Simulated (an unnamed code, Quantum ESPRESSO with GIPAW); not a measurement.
# Solid-state NMR of KHF2 by GIPAW

Aim: the magnetic shielding tensor of every site in KHF2 and the field gradients at its nuclei.

Calculated with Quantum ESPRESSO with GIPAW 8.0dev (patched build); DFT, PBEsol, plane-wave PAW (pslibrary 1.0.0 recipes), scalar-relativistic, GIPAW; a patched development version of the program.

## Step 1: The structure

Symmetry: I4/mcm, No. 140, tetragonal system. Conventional cell: a = 5.670 Å, b = 5.670 Å, c = 6.810 Å, α = 90.00°, β = 90.00°, γ = 90.00°. Nearest to K lie 8 F at 2.77 Å. Nearest to F lie 1 H at 1.15 Å and 4 K at 2.77 Å. Nearest to H lie 2 F at 1.15 Å. Farther neighbours and most contacts between anions are not listed.

The cell is an entry of the Crystallography Open Database; it need not be the form that is stable at ambient conditions.

This structure had its atoms relaxed beforehand (DFT, PBEsol, plane-wave PAW (pslibrary 1.0.0 recipes), Quantum ESPRESSO with GIPAW), starting from the database entry, since shieldings follow bond lengths closely.

## Step 2: Self-consistent run

First the ground state. The response equations take the occupied wavefunctions as exact, so conv_thr is set much tighter than for an energy. No empty states are asked for: the response is solved without them. The mesh has a spacing of 0.40 Å⁻¹ at most. The PAW files were made with ld1.x from the pslibrary 1.0.0 recipes, with GIPAW reconstruction switched on (the recipe of F slightly mended, as the packaged one fails to give a sound file).

The input, run_scf.py:

```python
from ase import Atoms
from ase.calculators.espresso import Espresso, EspressoProfile

atoms = Atoms(
    ['K', 'K', 'F', 'F', 'F', 'F', 'H', 'H'],
    cell=[
        [-2.83500000, 2.83500000, 3.40500000],
        [2.83500000, -2.83500000, 3.40500000],
        [2.83500000, 2.83500000, -3.40500000],
    ],
    scaled_positions=[
        [0.75000000, 0.75000000, 0.00000000],
        [0.25000000, 0.25000000, -0.00000000],
        [0.85683780, 0.64316220, 0.50000000],
        [0.35683780, 0.85683780, 0.21367560],
        [0.14316220, 0.35683780, 0.50000000],
        [0.64316220, 0.14316220, 0.78632440],
        [-0.00000000, 0.50000000, 0.50000000],
        [0.50000000, -0.00000000, 0.50000000],
    ],
    pbc=True,
)
atoms.calc = Espresso(
    profile=EspressoProfile(command='mpirun -np 4 pw.x -nk 4', pseudo_dir='./'),
    pseudopotentials={
        'K': 'K.pbesol-spn-kjpaw_psl.1.0.0-gipaw.UPF',
        'F': 'F.pbesol-n-kjpaw_psl.1.0.0-gipaw.UPF',
        'H': 'H.pbesol-kjpaw_psl.1.0.0-gipaw.UPF',
    },
    input_data={
        'control': {'calculation': 'scf', 'prefix': 'x', 'outdir': './tmp/'},
        'system': {'ecutwfc': 55, 'ecutrho': 330, 'nbnd': 24},
        'electrons': {'conv_thr': 1.0e-10, 'mixing_beta': 0.7, 'electron_maxstep': 100},
    },
    kpts=(4, 4, 4),
    koffset=(0, 0, 0),
)
print('energy', atoms.get_potential_energy(), 'eV')
```

ASE writes espresso.pwi from it and starts pw.x, whose log goes to espresso.pwo.

The input, espresso.pwi:

```
&CONTROL
   calculation      = 'scf'
   outdir           = './tmp/'
   prefix           = 'x'
   pseudo_dir       = './'
/
&SYSTEM
   nbnd             = 24
   ecutwfc          = 55
   ecutrho          = 330
   ntyp             = 3
   nat              = 8
   ibrav            = 0
/
&ELECTRONS
   electron_maxstep = 100
   conv_thr         = 1e-10
   mixing_beta      = 0.7
/
&IONS
/
&CELL
/
&FCP
/
&RISM
/
ATOMIC_SPECIES
K 39.0983 K.pbesol-spn-kjpaw_psl.1.0.0-gipaw.UPF
F 18.998403163 F.pbesol-n-kjpaw_psl.1.0.0-gipaw.UPF
H 1.008 H.pbesol-kjpaw_psl.1.0.0-gipaw.UPF

K_POINTS automatic
4 4 4  0 0 0

CELL_PARAMETERS angstrom
-2.83500000000000 2.83500000000000 3.40500000000000
2.83500000000000 -2.83500000000000 3.40500000000000
2.83500000000000 2.83500000000000 -3.40500000000000

ATOMIC_POSITIONS angstrom
K 0.0000000000 -0.0000000000 5.1075000000  
K 0.0000000000 0.0000000000 1.7025000000  
F 0.8117296740 2.0232703260 3.4050000000  
F 2.0232703260 -0.8117296740 3.4050000000  
F 2.0232703260 0.8117296740 -0.0000000000  
F 0.8117296740 3.6467296740 -0.0000000000  
H 2.8350000000 0.0000000000 0.0000000000  
H 0.0000000000 2.8350000000 0.0000000000
```

On the command line:

```console
$ python run_scf.py
```

Output:

```text
Warning: card &CELL ignored
Warning: card &FCP ignored
Warning: card &RISM ignored

     using ibrav=0 with symmetry is DISCOURAGED, use correct ibrav instead

     bravais-lattice index     =            0
     lattice parameter (alat)  =       9.9401  a.u.
     unit-cell volume          =     738.7200 (a.u.)^3
     number of atoms/cell      =            8
     number of atomic types    =            3
     number of electrons       =        48.00
     number of Kohn-Sham states=           24
     kinetic-energy cutoff     =      55.0000  Ry
     charge density cutoff     =     330.0000  Ry
     scf convergence threshold =      1.0E-10
     mixing beta               =       0.7000
     number of iterations used =            8  plain     mixing
     Exchange-correlation= SLA-PW-PSX-PSC
                           (   1   4  10   8   0   0   0)
[...]
K                 9.00    39.09830     K ( 1.00)
     F                 7.00    18.99840     F ( 1.00)
     H                 1.00     1.00800     H ( 1.00)

     16 Sym. Ops., with inversion, found ( 8 have fractional translation)
[...]
number of k points=    13
[...]
Dense  grid:    74781 G-vectors     FFT dimensions: (  60,  60,  60)

     Smooth grid:    40755 G-vectors     FFT dimensions: (  48,  48,  48)

     Check: negative core charge=   -0.000003

     Initial potential from superposition of free atoms

     starting charge      47.9628, renormalised to      48.0000
     Starting wfcs are   34 randomized atomic wfcs

     Self-consistent Calculation

     iteration #  1     ecut=    55.00 Ry     beta= 0.70
     Davidson diagonalization with overlap
     ethr =  1.00E-02,  avg # of iterations =  2.0

     total energy              =    -460.55088894 Ry
     estimated scf accuracy    <       0.61986431 Ry

     iteration #  2     ecut=    55.00 Ry     beta= 0.70
     Davidson diagonalization with overlap
     ethr =  1.29E-03,  avg # of iterations =  3.0

     total energy              =    -460.73514401 Ry
     estimated scf accuracy    <       0.58225927 Ry

     iteration #  3     ecut=    55.00 Ry     beta= 0.70
     Davidson diagonalization with overlap
     ethr =  1.21E-03,  avg # of iterations =  2.0

     total energy              =    -460.84373889 Ry
     estimated scf accuracy    <       0.00379597 Ry

[...]
total energy              =    -460.84634316 Ry
[...]
iteration # 11     ecut=    55.00 Ry     beta= 0.70
     Davidson diagonalization with overlap
     ethr =  4.44E-12,  avg # of iterations =  3.0

     total energy              =    -460.84634316 Ry
     estimated scf accuracy    <          3.7E-10 Ry

     iteration # 12     ecut=    55.00 Ry     beta= 0.70
     Davidson diagonalization with overlap
     ethr =  7.71E-13,  avg # of iterations =  2.2

     End of self-consistent calculation
     [one-electron energies left out]

!    total energy              =    -460.84634316 Ry
     total all-electron energy =     -3205.109250 Ry
     estimated scf accuracy    <          4.1E-11 Ry

     The total energy is the sum of the following terms:
     one-electron contribution =    -140.71348317 Ry
     hartree contribution      =      94.76785678 Ry
     xc contribution           =     -61.65860162 Ry
     ewald contribution        =    -202.56312427 Ry
     one-center paw contrib.   =    -150.67899089 Ry

     convergence has been achieved in  12 iterations
[...]
JOB DONE.
```

Run time: 37 s. Hardware: 4 MPI ranks of Arm Neoverse N1, shared host; peak memory 0.69 GiB; 2.4 min of CPU time.

It converged in 12 cycles to an estimated accuracy of 4e-11 Ry, on 13 irreducible k-points.

## Step 3: Shieldings

The job finds the current that a weak uniform field induces (applied as a long wave, q_gipaw) and the field that this current makes at each nucleus. On atoms with p or d valence electrons much of the paramagnetic part arises close to the nucleus, where the PAW partial waves rebuild the true states. pawproj makes the reconstruction use the PAW data sets' own projectors.

The input, nmr.in:

```
&inputgipaw
  job = 'nmr'
  prefix = 'x'
  tmp_dir = './tmp/'
  restart_mode = 'from_scratch'
  verbosity = 'low'
  q_gipaw = 0.01
  spline_ps = .true.
  conv_threshold = 1.0d-11
  use_nmr_macroscopic_shape = .false.
  pawproj(1) = .true.
  pawproj(2) = .true.
  pawproj(3) = .true.
/
```

On the command line:

```console
$ mpirun -np 4 gipaw.x -in nmr.in > nmr.out
```

Output:

```text
[banner, memory and clock lines left out]
[a note of our patched build left out]

     Parallelizing q-star over 1 images

     IMPORTANT: XC functional enforced from input :
     Exchange-correlation= PBESOL
                           (   1   4  10   8   0   0   0)
     Any further DFT definition will be discarded
     Please, verify this is what you really want

     Check: negative core charge=   -0.000003
[...]
projs nearly linearly dependent: l=0  n1,n2= 1, 2  s=  0.99583929
[...]
projs nearly linearly dependent: l=0  n1,n2= 1, 2  s=  0.99970544
[...]
alpha_pv=     50.8535 eV

     spline_ps is .false., expect some extrapolation errors

     q-space interpolation up to    66.00 Rydberg

     GIPAW job: nmr
     NMR macroscopic correction: no
[...]
Computing the magnetic susceptibility     isolve=0    ethr=  0.1000E-10
     Starting from scratch
     k-point #    1 of    13      pool #  1    cpu time:       1.7
[...]
End of magnetic susceptibility calculation

     f-sum rule (1st term):
           -43.9671         -0.0000         -0.0000
            -0.0000        -43.9671         -0.0000
            -0.0000         -0.0000        -43.9266

     f-sum rule (2nd term):
            -1.6274         -0.0000         -0.0000
            -0.0000         -1.6274         -0.0000
            -0.0000         -0.0000         -1.6681

     f-sum rule (should be   -45.5825):
           -45.5945         -0.0000         -0.0000
            -0.0000        -45.5945         -0.0000
            -0.0000         -0.0000        -45.5947

[... susceptibilities left out ...]
     Contributions to the NMR chemical shifts: -------------------------------

     Macroscopic shape contribution in ppm:                    0.00
             0.0000          0.0000          0.0000
             0.0000          0.0000          0.0000
             0.0000          0.0000          0.0000

     Core contribution in ppm:

     Atom  1  K   pos: (  0.000000 -0.000000  0.970992)  core sigma:        1192.38
     Atom  2  K   pos: (  0.000000  0.000000  0.323664)  core sigma:        1192.38
     Atom  3  F   pos: (  0.154319  0.384646  0.647328)  core sigma:         305.83
     Atom  4  F   pos: (  0.384646 -0.154319  0.647328)  core sigma:         305.83
     Atom  5  F   pos: (  0.384646  0.154319 -0.000000)  core sigma:         305.83
     Atom  6  F   pos: (  0.154319  0.693284 -0.000000)  core sigma:         305.83
     Atom  7  H   pos: (  0.538965  0.000000  0.000000)  core sigma:           0.00
     Atom  8  H   pos: (  0.000000  0.538965  0.000000)  core sigma:           0.00

     Bare contribution in ppm:

     Atom  1  K   pos: (  0.000000 -0.000000  0.970992)  bare sigma:         121.47
[...]
Atom  2  K   pos: (  0.000000  0.000000  0.323664)  bare sigma:         121.47
[...]
Atom  3  F   pos: (  0.154319  0.384646  0.647328)  bare sigma:          92.44
[...]
Atom  4  F   pos: (  0.384646 -0.154319  0.647328)  bare sigma:          92.44
[...]
Atom  5  F   pos: (  0.384646  0.154319 -0.000000)  bare sigma:          92.44
[...]
Atom  6  F   pos: (  0.154319  0.693284 -0.000000)  bare sigma:          92.44
[...]
Atom  7  H   pos: (  0.538965  0.000000  0.000000)  bare sigma:           5.27
[...]
Atom  8  H   pos: (  0.000000  0.538965  0.000000)  bare sigma:           5.27
[...]
Diamagnetic contribution in ppm:

     Atom  1  K   pos: (  0.000000 -0.000000  0.970992)  dia sigma:          -3.51
[...]
Atom  2  K   pos: (  0.000000  0.000000  0.323664)  dia sigma:          -3.51
[...]
Atom  3  F   pos: (  0.154319  0.384646  0.647328)  dia sigma:          43.15
[...]
Atom  4  F   pos: (  0.384646 -0.154319  0.647328)  dia sigma:          43.15
[...]
Atom  5  F   pos: (  0.384646  0.154319 -0.000000)  dia sigma:          43.15
[...]
Atom  6  F   pos: (  0.154319  0.693284 -0.000000)  dia sigma:          43.15
[...]
Atom  7  H   pos: (  0.538965  0.000000  0.000000)  dia sigma:           0.71
[...]
Atom  8  H   pos: (  0.000000  0.538965  0.000000)  dia sigma:           0.71
[...]
Paramagnetic contribution in ppm:

     Atom  1  K   pos: (  0.000000 -0.000000  0.970992)  para sigma:        -214.17
[...]
Atom  2  K   pos: (  0.000000  0.000000  0.323664)  para sigma:        -214.17
[...]
Atom  3  F   pos: (  0.154319  0.384646  0.647328)  para sigma:         170.35
[...]
Atom  4  F   pos: (  0.384646 -0.154319  0.647328)  para sigma:         170.35
[...]
Atom  5  F   pos: (  0.384646  0.154319 -0.000000)  para sigma:         170.35
[...]
Atom  6  F   pos: (  0.154319  0.693284 -0.000000)  para sigma:         170.35
[...]
Atom  7  H   pos: (  0.538965  0.000000  0.000000)  para sigma:           0.00
[...]
Atom  8  H   pos: (  0.000000  0.538965  0.000000)  para sigma:           0.00
[...]
Paramagnetic US occ-occ contribution in ppm:

     Atom  1  K   pos: (  0.000000 -0.000000  0.970992)  para_oo sigma:          -1.05
[...]
Atom  2  K   pos: (  0.000000  0.000000  0.323664)  para_oo sigma:          -1.05
[...]
Atom  3  F   pos: (  0.154319  0.384646  0.647328)  para_oo sigma:          -0.58
[...]
Atom  4  F   pos: (  0.384646 -0.154319  0.647328)  para_oo sigma:          -0.58
[...]
Atom  5  F   pos: (  0.384646  0.154319 -0.000000)  para_oo sigma:          -0.58
[...]
Atom  6  F   pos: (  0.154319  0.693284 -0.000000)  para_oo sigma:          -0.58
[...]
Atom  7  H   pos: (  0.538965  0.000000  0.000000)  para_oo sigma:           0.00
[...]
Atom  8  H   pos: (  0.000000  0.538965  0.000000)  para_oo sigma:           0.00
[...]
Paramagnetic US L_R Q_R contribution in ppm:

     Atom  1  K   pos: (  0.000000 -0.000000  0.970992)  para_lq sigma:         102.13
[...]
Atom  2  K   pos: (  0.000000  0.000000  0.323664)  para_lq sigma:         102.13
[...]
Atom  3  F   pos: (  0.154319  0.384646  0.647328)  para_lq sigma:        -307.94
[...]
Atom  4  F   pos: (  0.384646 -0.154319  0.647328)  para_lq sigma:        -307.94
[...]
Atom  5  F   pos: (  0.384646  0.154319 -0.000000)  para_lq sigma:        -307.94
[...]
Atom  6  F   pos: (  0.154319  0.693284 -0.000000)  para_lq sigma:        -307.94
[...]
Atom  7  H   pos: (  0.538965  0.000000  0.000000)  para_lq sigma:           0.00
[...]
Atom  8  H   pos: (  0.000000  0.538965  0.000000)  para_lq sigma:           0.00
[...]
Total NMR chemical shifts in ppm: ---------------------------------------
     (adopting the Simpson convention for anisotropy and asymmetry)-----------

     Atom  1  K   pos: (  0.000000 -0.000000  0.970992)  Total sigma:        1197.25
          1191.8699          0.0000          0.0000
             0.0000       1191.8699          0.0000
             0.0000          0.0000       1208.0187

     K       1    anisotropy:     16.15    eta:    0.0000
[...]
Atom  2  K   pos: (  0.000000  0.000000  0.323664)  Total sigma:        1197.25
[... its tensor is left out ...]
     Atom  3  F   pos: (  0.154319  0.384646  0.647328)  Total sigma:         303.25
           319.9149        -37.1210          0.0000
           -37.1210        319.9149         -0.0000
             0.0000         -0.0000        269.9229

     F       3    anisotropy:     80.68    eta:    0.2393
[...]
Atom  4  F   pos: (  0.384646 -0.154319  0.647328)  Total sigma:         303.25
[... its tensor is left out ...]
     Atom  5  F   pos: (  0.384646  0.154319 -0.000000)  Total sigma:         303.25
[... its tensor is left out ...]
     Atom  6  F   pos: (  0.154319  0.693284 -0.000000)  Total sigma:         303.25
[... its tensor is left out ...]
     Atom  7  H   pos: (  0.538965  0.000000  0.000000)  Total sigma:           5.98
            14.1260        -22.5328         -0.0000
           -22.5328         14.1260          0.0000
            -0.0000          0.0000        -10.3066

     H       7    anisotropy:     46.02    eta:    0.0619
[...]
Atom  8  H   pos: (  0.000000  0.538965  0.000000)  Total sigma:           5.98
[... its tensor is left out ...]
```

Wall time 4.1 min (4 MPI ranks); peak memory 0.43 GiB; 17 min of CPU time.

The f-sum rule is met to 0.012 of 45.6 (0.03 %). Converged shieldings require that this miss be small, but a small miss does not prove them.

From the symmetric part of each tensor, with principal values σ11 ≤ σ22 ≤ σ33: σ_iso is their mean, the span is σ33 − σ11 and the skew 3(σ_iso − σ22)/span. (gipaw.x prints an anisotropy in another convention.)

| site | atom no. | atoms in cell | σ_iso (ppm) | span (ppm) | skew |
| --- | --- | --- | --- | --- | --- |
| K | 1 | 2 | 1197.3 | 16.2 | 1.00 |
| F | 3 | 4 | 303.3 | 87.1 | 0.70 |
| H | 7 | 2 | 5.98 | 46.97 | 0.92 |

The macroscopic shape term is switched off. For a spherical sample the valence susceptibility of this run would add about 8 ppm to every site, a rough estimate, since the susceptibility converges slowly and lacks part of the PAW terms. Differences within the crystal don't depend on it, but shieldings of different compounds can't be compared to better than a few ppm without it.

An axis of order three or more runs through K, so two principal values coincide and the skew is ±1. In this run the largest span is that of F (site symmetry m2m), with principal values 269.9, 282.8 and 357.0 ppm. On F the most shielded direction lies along its short bond to H: a field along the bond can't mix the bonding orbital with those across it, so the paramagnetic term is smallest there.

(Continued in part 2 of 2.)

[Banner, clock, file and message-heading lines were taken out of the pw.x and gipaw.x logs.]

[Logs are printed without paths, hosts, clocks, repeated set-up lines and the standing remarks that a program may print on its own settings, such as how far it seeks lower states.]

[Hosts, paths, dates, database ids (printed as entryN), source tags and the programs' standing remarks are cut or masked in the printed files.]

[Where no reference line passes its bar on scatter, no shift is given, so a measured shift of this compound may stand uncompared.]
